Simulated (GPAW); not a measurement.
# Energy-loss spectra of W at finite momentum

What would EELS show for W at finite q?

Calculated with GPAW 26.7.0; DFT, PBE, plane-wave PAW (GPAW data sets), scalar-relativistic, RPA, finite momentum transfer.

## (1) The structure

Symmetry: Im-3m, No. 229, cubic system. Conventional cell: a = 3.165 Å, b = 3.165 Å, c = 3.165 Å, α = 90.00°, β = 90.00°, γ = 90.00°. Nearest to W lie 8 W at 2.74 Å.

## (2) Ground state

First the ground state: is it a metal or has it a gap?

This step: DFT, PBE, plane-wave PAW (GPAW data sets), scalar-relativistic, ground state (GPAW 26.7.0).

gs.py

```python
from ase import Atoms
from ase.dft.bandgap import bandgap
from gpaw import GPAW, PW, FermiDirac

atoms = Atoms(['W'],
              cell=[[-1.582345000000, 1.582345000000, 1.582345000000],
                    [1.582345000000, -1.582345000000, 1.582345000000],
                    [1.582345000000, 1.582345000000, -1.582345000000]],
              scaled_positions=[[0.000000000000, 0.000000000000, 0.000000000000]],
              pbc=[True, True, True])
atoms.calc = GPAW(mode=PW(500), xc='PBE', kpts={'size': (12, 12, 12), 'gamma': True},
                  occupations=FermiDirac(0.05), maxiter=150, txt='gs.txt')
print('energy (eV)', atoms.get_potential_energy())
print('Fermi level (eV)', atoms.calc.get_fermi_level())
print('valence electrons', atoms.calc.get_number_of_electrons())
print('gap (eV)', bandgap(atoms.calc, output=None)[0])
print('direct gap (eV)', bandgap(atoms.calc, direct=True, output=None)[0])
atoms.calc.write('gs.gpw')
```

Launch:

```console
$ OMP_NUM_THREADS=1 python gs.py
```

Numbers of over 12 decimals in the logs are rounded to 6 here.

The log of the run:

```text
__  _  _
 | _ |_)|_||  |
 |__||  | ||/\| - 26.7.0

Versions:
  Python: 3.12.14
  ASE:    3.29.0
  Numpy:  2.5.5
  Scipy:  1.18.1
  Libxc:  7.0.0

Input parameters:
  mode=PW(ecut=500.0),
  kpts=MonkhorstPack(size=(12, 12, 12), gamma=True),
  maxiter=150,
  occupations=Occupations(name='fermi-dirac', width=0.05, fixmagmom=False),
  xc=XC(name='PBE')

Diagonalizing LCAO Hamiltonian
Converting LCAO to pw mode

       W

[...]
| band index |      eig [eV] | occ [0-2] |
|          0 |       -59.346 |     2.000 |
|          1 |       -23.174 |     2.000 |
|          2 |       -23.174 |     2.000 |
[...]
|         11 |        41.422 |     0.000 |
|         12 |        41.422 |     0.000 |

No gap
No difference between direct/indirect transitions

--- standard output ---
energy (eV) -11.575751
Fermi level (eV) 14.539875
valence electrons 14.0
gap (eV) 0.0
direct gap (eV) 0.0
[key lines of the parts left out:]
Converged in 7 steps
Free energy:     -11.578135
dipole moment: (-5.904271, -5.904271, -5.904271)  # |e|*Ang
```

Wall time 6 s (1 thread of Arm Neoverse V2, shared host); peak memory 0.13 GiB.

This step gave:

| Quantity | Value |
| --- | --- |
| energy | -11.58 eV |
| Fermi energy | 14.54 eV |
| electrons | 14 |

There are states at the Fermi level within the smearing, so the occupations stay smeared.

## (3) Bands for the response

At the fixed density, many empty bands are solved on the mesh of the response, since the spectrum sums over them.

This step: DFT, PBE, plane-wave PAW (GPAW data sets), scalar-relativistic, bands at fixed density (GPAW 26.7.0).

nscf.py

```python
from ase.dft.bandgap import bandgap
from gpaw import GPAW, FermiDirac

calc = GPAW('gs.gpw').fixed_density(kpts={'size': (21, 21, 21), 'gamma': True}, nbands=30, convergence={'bands': 24},
                                    occupations=FermiDirac(0.05), txt='nscf.txt')
print('gap (eV)', bandgap(calc, output=None)[0])
print('direct gap (eV)', bandgap(calc, direct=True, output=None)[0])
print('top band over the Fermi level (eV)', min(calc.get_eigenvalues(kpt=k)[23] for k in range(len(calc.get_ibz_k_points()))) - calc.get_fermi_level())
calc.write('full.gpw', mode='all')
```

Launch:

```console
$ OMP_NUM_THREADS=1 python nscf.py
```

The log of the run:

```text
Diagonalizing LCAO Hamiltonian
Converting LCAO to pw mode
convergence criteria:
- Maximum integral of absolute [eigenst]ate change: 4e-08 eV^2 / valence electron
maximum number of iterations: 150

SCF iterations
|iter     |      energy | eigst |  dens |
|iter:   1||             | +3.22 |       |
|iter:   2||             | +1.12 |       |
|iter:   3||             | -1.52 |       |
|iter:   4||             | -3.28 |       |
|iter:   5||             | -5.42 |       |
|iter:   6||             | -6.79 |       |
|iter:   7||             | -7.89c|       |
SCF steps: 7
  __  _  _
 | _ |_)|_||  |
 |__||  | ||/\| - 26.7.0

Versions:
  Python: 3.12.14
  ASE:    3.29.0
  Numpy:  2.5.5
  Scipy:  1.18.1
  Libxc:  7.0.0

Input parameters:
  mode=PW(ecut=500.0),
  convergence={'bands': 24},
  gpts=array([15, 15, 15]),
  kpts=MonkhorstPack(size=(21, 21, 21), gamma=True),
  maxiter=150,
  nbands=30,
  occupations=Occupations(name='fermi-dirac', width=0.05, fixmagmom=False),
  parallel={},
  xc=XC(name='PBE')

--- standard output ---
gap (eV) 0.0
direct gap (eV) 0.0
top band over the Fermi level (eV) 44.113173
```

The job ended after 39 s (1 thread; peak memory 0.21 GiB).

## (4) Loss at finite momentum

The inverse dielectric function at finite momentum is what electrons and inelastic X-rays measure.

This step: DFT, PBE, plane-wave PAW (GPAW data sets), scalar-relativistic, RPA, finite momentum transfer (GPAW 26.7.0).

eels.py

```python
import numpy as np
from gpaw.response.df import DielectricFunction

df = DielectricFunction('full.gpw', frequencies={'type': 'nonlinear', 'domega0': 0.03, 'omega2': 8},
                        ecut=60,
                        eta=0.2,
                        nbands=24,
                        txt='df.txt')
for i, q_c in enumerate([[0.0476190476, 0.0000000000, 0.0000000000], [0.0952380952, 0.0000000000, 0.0000000000], [0.1428571429, 0.0000000000, 0.0000000000], [0.1904761905, 0.0000000000, 0.0000000000], [0.2380952381, 0.0000000000, 0.0000000000], [0.3333333333, 0.0000000000, 0.0000000000], [0.3809523810, 0.0000000000, 0.0000000000]]):
    df.get_eels_spectrum(xc='RPA', q_c=np.array(q_c), filename=f'eels_{i}.csv')
```

Launch:

```console
$ OMP_NUM_THREADS=1 python eels.py
```

The log of the run:

```text
Using integrator: PointIntegrator
NonLinearFrequencyDescriptor(from 0.000 to 130.873 eV, 562 points)
Nonperiodic BCs:  [False False False]
Using integrator: PointIntegrator
NonLinearFrequencyDescriptor(from 0.000 to 130.873 eV, 562 points)
Nonperiodic BCs:  [False False False]
Using integrator: PointIntegrator

Calculating chi0 body with:
    Ground state adapter containing:
    Number of spins: 1
    Number of kpoints: 9261
    Number of irreducible kpoints: 286
    Number of completely occupied states: 6
    Number of partially occupied states: 9

    Linear response parametrization:
    q_c: [0.0476190476, 0.0, 0.0]
    Number of frequency points: 562
    Planewave cutoff: 60.0
    Number of bands: 24
    Number of planewaves: 15
    Broadening (eta): 0.2

Integrating chi0 body.

Symmetries of q_c:
    Direct symmetries (Uq -> q): 4
    Indirect symmetries (TUq -> q): 0
In total 4 allowed symmetries.

2541 groups of equivalent kpoints. 72.562358% reduction.

Integral kind: spectral function
```

It took 2.9 min on 1 thread; peak memory 0.2 GiB.

This step gave:

```
centre of weight of the strongest loss peak in the window : 25.69 eV
```

The momentum lies along (0.00, 0.71, 0.71); sum at mesh points, not converged in k. The loss function −Im 1/ε(q,E) by energy loss; read off at these points:

```csv
energy loss (eV),q = 0.13 Å⁻¹,q = 0.27 Å⁻¹,q = 0.40 Å⁻¹,q = 0.53 Å⁻¹,q = 0.67 Å⁻¹,q = 0.94 Å⁻¹,q = 1.07 Å⁻¹
0.0,0,0,0,0,0,0,0
1.0,0.0127,0.0114,0.00931,0.00713,0.00675,0.00808,0.00798
2.0,0.0365,0.0230,0.0223,0.0204,0.0203,0.0225,0.0238
3.0,0.0455,0.0437,0.0331,0.0323,0.0312,0.0344,0.0411
4.0,0.0513,0.0489,0.0468,0.0428,0.0464,0.0604,0.0643
5.0,0.0441,0.0475,0.0486,0.0521,0.0602,0.0747,0.0829
6.0,0.0494,0.0531,0.0611,0.0657,0.0730,0.0935,0.101
7.0,0.0691,0.0717,0.0782,0.0860,0.0957,0.110,0.121
8.0,0.129,0.129,0.121,0.116,0.121,0.134,0.131
9.0,0.195,0.185,0.174,0.165,0.159,0.172,0.179
10.0,0.234,0.270,0.275,0.265,0.257,0.249,0.246
11.0,0.214,0.240,0.315,0.366,0.377,0.355,0.330
12.0,0.226,0.227,0.240,0.297,0.328,0.323,0.293
13.0,0.251,0.267,0.264,0.249,0.262,0.301,0.297
14.0,0.323,0.316,0.302,0.292,0.267,0.275,0.263
15.0,0.443,0.424,0.377,0.329,0.298,0.256,0.258
16.0,0.461,0.418,0.388,0.349,0.320,0.283,0.294
17.0,0.378,0.383,0.383,0.369,0.357,0.314,0.309
18.0,0.374,0.376,0.368,0.366,0.356,0.356,0.336
19.0,0.378,0.379,0.393,0.403,0.437,0.402,0.392
20.0,0.419,0.438,0.481,0.515,0.526,0.515,0.502
21.0,0.731,0.747,0.754,0.721,0.692,0.648,0.621
22.0,1.07,1.05,1.07,1.03,0.954,0.784,0.758
23.0,1.34,1.27,1.25,1.23,1.19,0.982,0.844
24.0,2.19,2.20,2.07,1.86,1.68,1.30,1.10
25.0,4.06,3.30,3.17,2.75,2.30,1.68,1.41
25.3,4.31,3.47,3.29,2.91,2.49,1.74,1.42
25.4,4.29,3.60,3.18,2.92,2.51,1.74,1.39
25.8,3.97,3.83,2.92,2.65,2.35,1.70,1.36
26.0,3.85,3.75,3.03,2.47,2.28,1.66,1.36
27.0,2.86,2.84,2.93,2.71,2.18,1.56,1.29
28.0,1.64,1.83,1.99,2.19,2.16,1.61,1.34
29.0,0.984,1.05,1.20,1.33,1.43,1.50,1.38
30.0,0.571,0.603,0.702,0.855,1.02,1.07,1.12
31.0,0.397,0.445,0.532,0.631,0.797,0.953,0.902
32.0,0.361,0.378,0.431,0.518,0.642,0.892,0.926
33.0,0.276,0.286,0.302,0.348,0.432,0.720,0.837
34.0,0.197,0.209,0.223,0.246,0.285,0.459,0.561
35.0,0.137,0.145,0.154,0.172,0.207,0.329,0.411
36.0,0.112,0.110,0.118,0.130,0.149,0.238,0.311
```

The loss function −Im 1/ε(q,E) (q = 0.13 Å⁻¹) has its highest peak at 25.3 eV.

## (5) Loss with ALDA

ALDA on top of RPA lets exchange and correlation respond too.

This step: DFT, PBE, plane-wave PAW (GPAW data sets), scalar-relativistic, linear-response TDDFT with the ALDA kernel, finite momentum transfer (GPAW 26.7.0).

eels.py, as its differences from that of step 4:

```diff
@@ -9,2 +9,2 @@
 for i, q_c in enumerate([[0.0476190476, 0.0000000000, 0.0000000000], [0.0952380952, 0.0000000000, 0.0000000000], [0.1428571429, 0.0000000000, 0.0000000000], [0.1904761905, 0.0000000000, 0.0000000000], [0.2380952381, 0.0000000000, 0.0000000000], [0.3333333333, 0.0000000000, 0.0000000000], [0.3809523810, 0.0000000000, 0.0000000000]]):
-    df.get_eels_spectrum(xc='RPA', q_c=np.array(q_c), filename=f'eels_{i}.csv')
+    df.get_eels_spectrum(xc='ALDA', q_c=np.array(q_c), filename=f'eels_{i}.csv')
```

Launch:

```console
$ OMP_NUM_THREADS=1 python eels.py
```

The log of the run:

```text
Using integrator: PointIntegrator
NonLinearFrequencyDescriptor(from 0.000 to 130.873 eV, 562 points)
Nonperiodic BCs:  [False False False]
Using integrator: PointIntegrator
NonLinearFrequencyDescriptor(from 0.000 to 130.873 eV, 562 points)
Nonperiodic BCs:  [False False False]
Using integrator: PointIntegrator

Calculating chi0 body with:
    Ground state adapter containing:
    Number of spins: 1
    Number of kpoints: 9261
    Number of irreducible kpoints: 286
    Number of completely occupied states: 6
    Number of partially occupied states: 9

    Linear response parametrization:
    q_c: [0.0476190476, 0.0, 0.0]
    Number of frequency points: 562
    Planewave cutoff: 60.0
    Number of bands: 24
    Number of planewaves: 15
    Broadening (eta): 0.2

Integrating chi0 body.

Symmetries of q_c:
    Direct symmetries (Uq -> q): 4
    Indirect symmetries (TUq -> q): 0
In total 4 allowed symmetries.

2541 groups of equivalent kpoints. 72.562358% reduction.

Integral kind: spectral function
```

The job ended after 3 min (1 thread; peak memory 0.34 GiB).

Read-outs, printed or worked out from the files:

| Item | Value |
| --- | --- |
| centre of weight of the strongest loss peak in the window | 25.53 eV |

The momentum lies along (0.00, 0.71, 0.71); sum at mesh points, not converged in k. Table of loss function −Im 1/ε(q,E) by energy loss; read off at these points:

```csv
energy loss (eV),q = 0.13 Å⁻¹,q = 0.27 Å⁻¹,q = 0.40 Å⁻¹,q = 0.53 Å⁻¹,q = 0.67 Å⁻¹,q = 0.94 Å⁻¹,q = 1.07 Å⁻¹
0.0,0,0,0,0,0,0,0
1.0,0.0127,0.0114,0.00941,0.00726,0.00692,0.00849,0.00855
2.0,0.0365,0.0231,0.0225,0.0208,0.0209,0.0239,0.0255
3.0,0.0455,0.0439,0.0333,0.0328,0.0321,0.0363,0.0440
4.0,0.0508,0.0487,0.0472,0.0436,0.0477,0.0637,0.0689
5.0,0.0436,0.0473,0.0489,0.0530,0.0620,0.0790,0.0892
6.0,0.0492,0.0531,0.0615,0.0668,0.0749,0.0993,0.109
7.0,0.0689,0.0717,0.0786,0.0872,0.0979,0.116,0.129
8.0,0.129,0.129,0.122,0.118,0.124,0.142,0.141
9.0,0.195,0.185,0.176,0.169,0.165,0.184,0.195
10.0,0.236,0.273,0.281,0.273,0.270,0.271,0.275
11.0,0.216,0.243,0.320,0.376,0.392,0.380,0.358
12.0,0.230,0.231,0.244,0.304,0.338,0.342,0.315
13.0,0.257,0.275,0.274,0.259,0.274,0.319,0.319
14.0,0.336,0.330,0.317,0.308,0.282,0.292,0.282
15.0,0.463,0.443,0.393,0.341,0.310,0.275,0.281
16.0,0.461,0.420,0.392,0.358,0.332,0.302,0.319
17.0,0.373,0.380,0.383,0.374,0.368,0.334,0.335
18.0,0.371,0.374,0.369,0.372,0.369,0.385,0.370
19.0,0.377,0.381,0.398,0.414,0.458,0.441,0.440
20.0,0.426,0.448,0.495,0.536,0.555,0.563,0.562
21.0,0.754,0.777,0.793,0.769,0.748,0.714,0.692
22.0,1.11,1.10,1.13,1.10,1.04,0.875,0.851
23.0,1.40,1.34,1.32,1.32,1.29,1.10,0.950
24.0,2.31,2.33,2.21,2.01,1.82,1.42,1.22
25.0,4.06,3.25,3.17,2.80,2.40,1.80,1.52
25.1,4.12,3.25,3.23,2.85,2.45,1.82,1.53
25.3,4.10,3.39,3.15,2.87,2.51,1.81,1.49
25.6,3.82,3.61,2.81,2.71,2.38,1.75,1.41
26.0,3.49,3.46,2.88,2.33,2.18,1.65,1.40
27.0,2.57,2.55,2.65,2.52,2.09,1.54,1.30
28.0,1.51,1.66,1.80,1.97,1.96,1.55,1.32
29.0,0.925,0.969,1.08,1.18,1.26,1.37,1.30
30.0,0.539,0.561,0.639,0.764,0.908,0.952,1.01
31.0,0.380,0.419,0.492,0.572,0.705,0.859,0.824
32.0,0.346,0.359,0.401,0.471,0.573,0.790,0.836
33.0,0.264,0.270,0.281,0.317,0.384,0.617,0.722
34.0,0.187,0.197,0.209,0.225,0.255,0.394,0.477
35.0,0.133,0.139,0.145,0.159,0.187,0.284,0.350
36.0,0.109,0.107,0.112,0.121,0.135,0.208,0.268
```

The centre of weight of the strongest loss peak goes from 25.7 to 25.5 eV, at about the same cost with the bands' step included (this step alone took 3 min, against 2.9 min).

## (6) Outcome

- centre of weight of the strongest loss peak in the window (loss at finite momentum, q = 0.13 per Å): 25.7 eV
- centre of weight of the strongest loss peak in the window (loss with ALDA, q = 0.13 per Å): 25.5 eV

The centre of weight of the loss peak changes by under 1 % in “loss with ALDA”. At q = 0.13 Å⁻¹ the loss function has distinct maxima near 25.3 eV. Loss at finite momentum: the centre of weight of the main loss peak, taken over the points above half height, moves from 25.7 eV at q = 0.13 Å⁻¹ to 26.3 eV at 0.67 Å⁻¹. Loss with ALDA: the centre of weight of the main loss peak, taken over the points above half height, moves from 25.5 eV at q = 0.13 Å⁻¹ to 26.0 eV at 0.67 Å⁻¹. Heights and fine structure depend on the k-mesh and the broadening typed. Spin-orbit coupling is left out although heavy atoms are present. The window ends at 36 eV, and stronger loss can lie above it. 

[Machine, clock and banner lines and Python warnings are left out of the logs.]

[Logs are printed without paths, hosts, clocks, repeated set-up lines and the standing remarks that a program may print on its own settings, such as how far it seeks lower states.]

[Hosts, paths, dates, database ids (printed as entryN), source tags and the programs' standing remarks are cut or masked in the printed files.]
